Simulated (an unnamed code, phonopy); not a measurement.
## AgCl (Chlorargyrite): pressure against volume, fitted and tested on a withheld row

The database entry behind the starting cell differs from later determinations by our own check (an axis about 1.4 % short against later determinations), so it need not match the best structure at ambient conditions.

System: AgCl (Chlorargyrite), 1 Ag and 1 Cl in the cell, space group Fm-3m. From the study “AgCl (Chlorargyrite, Fm-3m): a volume series of phonon spectra”.

Method: DFT LDA, scalar-relativistic, plane waves, PAW (unnamed code). Settings shared by all rows: cutoff 420 eV.

Computed values, one withheld:

```csv
volume (Å³/atom),pressure (GPa)
18.61,2.292
18.898,1.094
19.186,0.003
19.474,-0.992
19.761,?
20.145,-2.982
```

Q: Fit the rows given and predict the pressure at volume = 19.761 Å³/atom.

**Law.** The bulk modulus is B = −dP/d ln V, and it changes with volume, so the pressure is fitted as a parabola in u = ln(V/19.474). In symbols, P = c0 + c1 u + c2 u², with pressure in GPa.

**Fit.** Least squares on 5 rows gives c0 = -0.99553, c1 = -64.5035 and c2 = 173.84.

| volume (Å³/atom) | u | computed | fit | computed − fit |
| --- | --- | --- | --- | --- |
| 18.61 | -0.045381 | 2.292 | 2.2897 | 0.0023 |
| 18.898 | -0.030024 | 1.094 | 1.0978 | -0.0038 |
| 19.186 | -0.014899 | 0.003 | 0.0041 | -0.0011 |
| 19.474 | 0 | -0.992 | -0.9955 | 0.0035 |
| 20.145 | 0.033876 | -2.982 | -2.9811 | -0.0009 |

At V = 19.474, where u = 0, the slope gives B = −dP/d ln V = 64.5 GPa. The fit crosses zero pressure at u = -0.0148, V = 19.19 Å³/atom.

**Prediction.** At volume = 19.761 Å³/atom, u = 0.01463, so the law predicts -1.9020 GPa. The computed value is -1.899 GPa, 0.0030 above the prediction (0.2 % of it). The row lies between fitted rows, so this is an interpolation. The miss is about equal to the rms residual of the fit, 0.0026.

Wall times in the study that this comes from, which may hold more runs than are used here (unnamed code, LDA, AgCl, 2 atoms, cutoff 420 eV), all on 4 threads of Arm Neoverse V2, shared host:

| run | k-mesh | q-mesh | runs | wall time |
| --- | --- | --- | --- | --- |
| SCF | 6×6×6 | – | 1 | 0.34 s |
| cell relaxation | 8×8×8 | – | 2 | 0.78 to 1.8 s each |
| DFPT phonons | 8×8×8 | 4×4×4 | 6 | 69 to 72 s each |
| SCF | 8×8×8 | – | 5 | 0.44 to 0.46 s each |

[Logs are printed without paths, hosts, clocks, repeated set-up lines and the standing remarks that a program may print on its own settings, such as how far it seeks lower states.]

[Hosts, paths, dates, database ids (printed as entryN), source tags and the programs' standing remarks are cut or masked in the printed files.]

[A step with changed settings may run another functional than the one named; its input shows which.]
